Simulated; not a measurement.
# MgF2 (P4_2/mnm): Sb_Mg, q = +1, part 2 of 2

How does the lattice of MgF2 (P4_2/mnm) respond to Sb_Mg at charge +1, and which states lie at the filling edge? The model is a cell of 72 host atoms with 1 Mg taken out and 1 Sb put in.

Plane-wave PAW DFT, PBEsol; relaxation and single points of a defect supercell at fixed charge in a uniform background.

So far: The starting structure; Relaxation, PBEsol.

### Step 3. Single point

Level of this step: plane-wave PAW DFT, PBEsol; single point of a charged defect supercell on the structure relaxed with PBEsol; PAW set soft_1.

Defect states can disperse in a cell of this size, so the energy is taken again at a 2×2×2 shifted mesh, on the relaxed structure. This run also reports how far each state near the gap is spread.

The sampling is now a 2×2×2 shifted mesh.

File qp1.point/input.yaml:

```yaml
crystal:
  checkpoint: "../qp1.relax.run"
  host: checkpoint
total_charge: 1
basis:
  ecutwfc: 420
  xc_grid: 2
hamiltonian:
  xc: pbesol
  pseudopotentials: { kind: paw, paw: { folder: soft_1 }, xc_functional: pbe }
kpoints:
  mp_grid: { grid: [2, 2, 2], shift: [0.5, 0.5, 0.5] }
scf:
  occupations: { method: fermi_dirac, width: 0.01 }
  max_iter: 100
output:
  forces: true
  eigenvalues: true
  charged_corrections:
    epsilon: [2.03, 2.03, 2.06]
    static_epsilon: [5.73, 5.73, 4.84]
    defect_position: [0.5, 0.5, 0.666667]
  eigenstates: { localisation: true }
  populations: true
  band_densities: [{ bands: [v1, v1] }, { bands: [c1, c1] }]
  write_density: true
  write_potential: true
  volumetric_format: npy
checkpoint:
  read: "../qp1.relax.run"
  write: "../qp1.point.run"
  compress: false
  write_wavefunctions: false
  write_every: 100000
```

On the command line:

```bash
> dft run input.yaml --threads 4 --pin off --max-ram 15073MiB --backend cpu --events-out ev --progress --plain --runs-dir out
```

Numbers of over 12 decimals in the logs are rounded to 6 here.

Output:

```text
[...]
crystal.checkpoint: the structure is that of <dir>, a `relax` run, at its step 6: its result, under pbesol at a charge of 1 e; 72 atoms read, 0 with a starting moment; crystal.structure_sha256 for this input is
[...]
Crystal: 72 atoms, lattice volume = 791.292 Å³
Basis set: ecut = 420 eV, 15483 PW (Γ), exchange–correlation on 128×128×128 points (8 copies of the dense FFT grid, shifted against one another)
Bands: 362, of which v1, the nominal top of the filled ones, is band 290 counted from 1 (289 counted from 0)
Symmetry: 1 space group operations
[...]
k-points: 4 of 8 (time reversal used)
[...]
iter 1 solved again at ethr=4.15e-8 eV; its pass at ethr=3.10e-3 eV (dr2=2.41e-4 eV) is discarded
[...]
SCF iter   3: F=-88927.272714 eV  HF=-88927.272714 eV  |F-HF|=8.35e-8  |Δ(HF+E_count)|=   4.21e-7  Δρ=4.29e-6  dr2=4.57e-8  ethr=1.72e-11  ⟨swp⟩=13.2  Hψ=10113  notcnv=0
SCF 1 converged in 3 iterations: F = -88927.272714 eV  dr2 = 4.57e-8
[...]
SCF converged after 3 iterations
Free energy (F): -88927.272714 eV
[...]
Internal energy: -88927.272714 eV  (E = F + TS)
E sigma→0 (E₀):  -88927.272714 eV
Fermi energy:    6.356090 eV
[...]
--- Forces (eV/Å), atoms counted from 1 ---
  atom   1  Mg    -0.00028872    -0.00021673    -0.00025093
  atom   2  Mg     0.00060589    -0.00074031     0.00008594
  [... 12 atoms left out ...]
  atom  15  F     -0.00132393    -0.00179675    -0.00011372
  [... 12 atoms left out ...]
  atom  28  F     -0.00284596     0.00235974    -0.00332120
  [... 5 atoms left out ...]
  atom  34  F     -0.00249751     0.00277710     0.00330707
  [... 13 atoms left out ...]
  atom  48  F      0.00000753    -0.00135681     0.00125061
  [... 4 atoms left out ...]
  atom  53  F      0.00026516     0.00076540    -0.00007732
  atom  54  F      0.00098871    -0.00040286    -0.00115825
  [... 1 atom left out ...]
  atom  56  Mg    -0.00037866     0.00052055    -0.00087687
  [... 5 atoms left out ...]
  atom  62  Mg    -0.00042026     0.00065567     0.00097470
  [... 5 atoms left out ...]
  atom  68  Sb     0.00365438    -0.00438527    -0.00012538
  [... 2 atoms left out ...]
  atom  71  F      0.00246305     0.00185728     0.00015926
  [... 1 atom left out ...]
  max |Σ_I F_I| component: 2.85e-5 eV/Å
[...]
F Makov-Payne    = n/a  (the rows are of the electrons' constant alone; dft place-levels tells what screens the charge)
[...]
--- Band table (eV) ---
[...]
[... further k-points left out ...]
--- Löwdin populations: 72 sites ---
  site symbol       q [e]
     0     Mg      8.3424
     1     Mg      8.3413
  [... 12 atoms left out ...]
    14      F      7.6381
  [... 12 atoms left out ...]
    27      F      7.6329
  [... 5 atoms left out ...]
    33      F      7.6329
  [... 13 atoms left out ...]
    47      F      7.6522
  [... 4 atoms left out ...]
    52      F      7.7646
    53      F      7.6522
  [... 1 atom left out ...]
    55     Mg      8.3453
  [... 5 atoms left out ...]
    61     Mg      8.3453
  [... 5 atoms left out ...]
    67     Sb     13.2890
  [... 2 atoms left out ...]
    70      F      7.6380
  [... 1 atom left out ...]
  spilling = 0.004241 (of n_electrons = 580.000000)
--- Band densities, each state counted as filled ---
  window                                       electrons  max residual (eV)  cut levels
  bands: [v1, v1]                               2.000000             3.0e-9           0
  bands: [c1, c1]                               2.000000             1.3e-4           0
```

Run time: 94 s. Hardware: 4 threads of Arm Neoverse V1, shared host; peak memory 4.9 GiB; 6.2 min of CPU time.

Reading the cycles: dr2 is the Hartree energy of the density residual (eV), the measure of convergence; HF is the Harris–Foulkes estimate of the energy, which meets the free energy F at convergence.

Under PBEsol at a 2×2×2 shifted mesh the largest force component on this structure is 0.00 eV/Å.

From eigenstates.tsv, first k-point; energies on the run's zero. The participation number counts the atoms that a state is spread over, of 72; bands count from 0.

```csv
spin,band,energy (eV),occupation,participation,largest share on,share
both,284,2.201,2.00,7.8,F40,0.32
both,285,2.246,2.00,32.5,F39,0.05
both,286,2.269,2.00,22.9,F58,0.09
both,287,2.329,2.00,16.3,F60,0.12
both,288,2.488,2.00,27.6,F40,0.09
both,289,3.936,2.00,6.6,Sb68,0.29
both,290,8.785,0.00,4.4,Sb68,0.44
both,291,9.326,0.00,5.4,Sb68,0.37
both,292,9.685,0.00,6.5,Sb68,0.34
both,293,10.376,0.00,55.9,Sb68,0.07
both,294,11.465,0.00,55.7,F23,0.03
```

Under PBEsol at the first k-point of a 2×2×2 shifted mesh, the highest filled state is spread over 7 of 72 atoms, and the lowest empty one, 4.85 eV above it, is spread over 4 of 72 atoms.

Löwdin populations of the atoms near the centre, and their excess over far atoms of the same element, which can also hold differences between inequivalent host sites (the log counts sites from 0):

| atom | distance from the centre (Å) | electrons | excess |
| --- | --- | --- | --- |
| Sb68 | 0.22 | 13.289 | - |
| F34 | 2.02 | 7.633 | -0.142 |
| F28 | 2.02 | 7.633 | -0.142 |
| F71 | 2.12 | 7.638 | -0.137 |
| F15 | 2.13 | 7.638 | -0.137 |
| F54 | 2.32 | 7.652 | -0.123 |
| F48 | 2.32 | 7.652 | -0.123 |
| Mg56 | 3.16 | 8.345 | 0.003 |

Smooth density of the highest filled band in the ab plane at fractional z = 0.667, through the centre, with atoms of Mg and F and Sb within 0.45 Å of it.

Values in Å⁻³, 13 rows by 16 columns, each cell a mean:
```
 0.00  0.00  0.00  0.00  0.00  0.00  0.00  0.00  0.00  0.00  0.00  0.00  0.00  0.00  0.00  0.00
 0.00  0.00  0.00  0.00  0.00  0.00  0.00  0.00  0.00  0.00  0.00  0.00  0.00  0.01  0.01  0.00
 0.00  0.00  0.00  0.00  0.00  0.00  0.00  0.00  0.00  0.00  0.01  0.01  0.00  0.01  0.00  0.00
 0.00  0.00  0.00  0.00  0.00  0.00  0.00  0.00  0.00  0.01  0.13  0.10  0.01  0.00  0.00  0.00
 0.00  0.00  0.00  0.00  0.00  0.00  0.00  0.01  0.01  0.06  0.38  0.04  0.00  0.00  0.00  0.00
 0.00  0.00  0.00  0.00  0.00  0.00  0.02  0.07  0.07  0.05  0.02  0.00  0.00  0.00  0.00  0.00
 0.00  0.00  0.00  0.00  0.00  0.00  0.04  0.05 -0.14  0.10  0.07  0.01  0.00  0.00  0.00  0.00
 0.00  0.00  0.00  0.00  0.00  0.08  0.04  0.08  0.10  0.13  0.05  0.01  0.00  0.01  0.00  0.00
 0.00  0.00  0.00  0.01  0.13  0.32  0.13  0.01  0.04  0.03  0.01  0.00  0.00  0.01  0.01  0.00
 0.00  0.00  0.00  0.00  0.03  0.02  0.00  0.00  0.00  0.00  0.00  0.00  0.00  0.00  0.00  0.00
 0.00  0.00  0.02  0.01  0.00  0.00  0.00  0.00  0.00  0.00  0.02  0.00  0.00  0.00  0.00  0.00
 0.00  0.00  0.01  0.00  0.00  0.00  0.00  0.00  0.00  0.00  0.01  0.00  0.00  0.00  0.00  0.00
 0.00  0.00  0.00  0.00  0.00  0.00  0.00  0.00  0.00  0.00  0.00  0.00  0.00  0.00  0.00  0.00
```
Columns run along a (9.3 Å), rows up along b (9.3 Å). Atoms in or near the plane, at fractional coordinates: Mg at (0.00, 0.00), F at (0.33, 0.35), F at (0.15, 0.15), Mg at (0.00, 0.50), F at (0.35, 0.85), F at (0.15, 0.65), Mg at (0.50, 0.00), F at (0.84, 0.35), F at (0.65, 0.16), Sb at (0.52, 0.48), F at (0.85, 0.85), F at (0.65, 0.67).

Smooth density of the lowest empty band in the ab plane at fractional z = 0.667, through the centre, with atoms of Mg and F and Sb within 0.45 Å of it.

Ten steps, logarithmic in the rise over the least value, from '0' (0.00 Å⁻³) to '9' (0.34 Å⁻³), each cell a mean:
```
00000000000000000000000000
00000000000000000000000000
00000000010000000000000000
00000000132000000000000000
00000000131000000000000000
00000000000010001000000000
00000000012222025322100000
00012200234454237663100000
00003301345777525442000000
00001002457998731100000000
00000012468998613331000000
00000012479988646653100000
00000001357768878763100000
00000001224416899863020000
00000014751147998752363110
00000003651257887641464311
00000002551245665431121210
00000001320023332100000000
00000000100011114410000000
00001000000000036610000000
00000000000000002410000000
00000000000000002210000000
00000000000000001110000000
00000000000000000000000000
```
Columns run along a (9.3 Å), rows up along b (9.3 Å). Atoms in or near the plane, at fractional coordinates: Mg at (0.00, 0.00), F at (0.33, 0.35), F at (0.15, 0.15), Mg at (0.00, 0.50), F at (0.35, 0.85), F at (0.15, 0.65), Mg at (0.50, 0.00), F at (0.84, 0.35), F at (0.65, 0.16), Sb at (0.52, 0.48), F at (0.85, 0.85), F at (0.65, 0.67).

Electrostatic potential energy in the ab plane at fractional z = 0.667, through the centre, with atoms of Mg and F and Sb within 0.45 Å of it. With pseudopotentials it is smooth inside the atoms' cores, unlike the true potential.

Values in eV, 13 rows by 16 columns, each cell a mean:
```
-35  -7   8  10  11   7   1 -25 -31  -4   8  11  11   6   2 -25
  4   7   9  10   1 -30 -19   5   5   8  10  10   1 -32 -22   5
 10  10   9   8   2 -21  -9  10  10  10   9   8   4 -18  -8  10
 11   7  -9   0   8   9  10  10  10   2 -21  -7   8   9  10  11
  7  -7 -38 -18   9   9   8   6   5  -7 -35 -16   9  10   9   7
-24  -1  -2   7  10   9   2 -16 -25 -13   1   8  10   9   4 -19
-45  -9   8  11  10   8  -6 -34 -37 -31  -2   8  10   9  -1 -40
 -9   4   9  10   3 -12  -5 -20 -29 -18   3   9   3 -16  -4  -5
  9  10  10   9 -14 -39 -13   5   3   5   8   9  -8 -36 -13   9
 11  10   8   8   5  -1   7  10  10   9   4   7   7   3   9  11
 10  -4 -31 -10   8   9  10   9   9 -10 -36 -11   8   9  10  10
  0  -5 -25  -5  10  10   7   0  -2  -3 -16   1  10  10   7   2
-41 -10   7  11  11   9   0 -36 -42  -9   8  11  11   9   2 -32
```
Columns run along a (9.3 Å; values clipped at the 3rd and 97th percentile), rows up along b (9.3 Å). Atoms in or near the plane, at fractional coordinates: Mg at (0.00, 0.00), F at (0.33, 0.35), F at (0.15, 0.15), Mg at (0.00, 0.50), F at (0.35, 0.85), F at (0.15, 0.65), Mg at (0.50, 0.00), F at (0.84, 0.35), F at (0.65, 0.16), Sb at (0.52, 0.48), F at (0.85, 0.85), F at (0.65, 0.67).

From the caveats of place-levels on the PBEsol run of this state at a 2×2×2 shifted mesh, each cut to its opening words:

- charge +1: its alignment with the host at atomic sites is doubtful: the mean over the far sites moves by +0.0765 eV from their farther parts to their nearer, more than [...]
- charge +1: its displacements don't fall off away from the defect: farther atoms stand 0.031 Å off the host's places

### Step 4. What came out

| Property | Result |
| --- | --- |
| charge | +1 |
| total moment | none, the run has no spin polarisation |
| energy gained in the first finished relaxation of this state as set up | 2.67 eV, from the randomly displaced start |
| largest displacement from the ideal sites | 0.33 Å |
| neighbours of Sb68 | F 2.14, F 2.14, F 2.16, F 2.16, F 2.20, F 2.20 Å |
| correction by place-levels, image charge and alignment (PBEsol) | 0.69 eV |
| move of Sb68 off its site | 0.22 Å |
| highest filled state at the first k-point | spread over 7 of 72 atoms |
| lowest empty state at the first k-point | 4.85 eV above it, spread over 4 of 72 atoms |

**Reading.** At charge +1 the cell relaxes by 2.67 eV from its start (a figure that depends in part on that start) in its first finished relaxation; after the last one (PBEsol) atoms stand up to 0.33 Å from the ideal sites; at the first k-point the highest filled state is spread over 7 of 72 atoms and the lowest empty one lies 4.85 eV above it. place-levels (PBEsol) holds charge +1 at 0 μB, and puts (+2/+1) at 0.56 eV and (+1/0) at 5.34 eV above the valence top, with a gap of 6.89 eV. The energy fell by 2.672 eV from the randomly displaced start; against the sites as typed, F54 ends farthest off, by 0.33 Å. Against a neutral run at the same places, place-levels reads the difference in charge as narrow (1.58 Å where it is widest against the cell, wide from 1.61 Å); the carrier so read can be that of either run. Keep in mind: PBEsol makes the gap too small and tends to spread out bound carriers; spin–orbit coupling, which can matter with heavy atoms, is left out.

[Logs are printed without paths, hosts, clocks, repeated set-up lines and the standing remarks that a program may print on its own settings, such as how far it seeks lower states.]

[Hosts, paths, dates, database ids (printed as entryN), source tags and the programs' standing remarks are cut or masked in the printed files.]

[A defect's name tells the site on which it was built; relaxed atoms can leave that site.]

[For some hosts the program warned that the k-mesh of the response run may be too coarse for force constants and the static dielectric constant; such warnings are not shown here.]
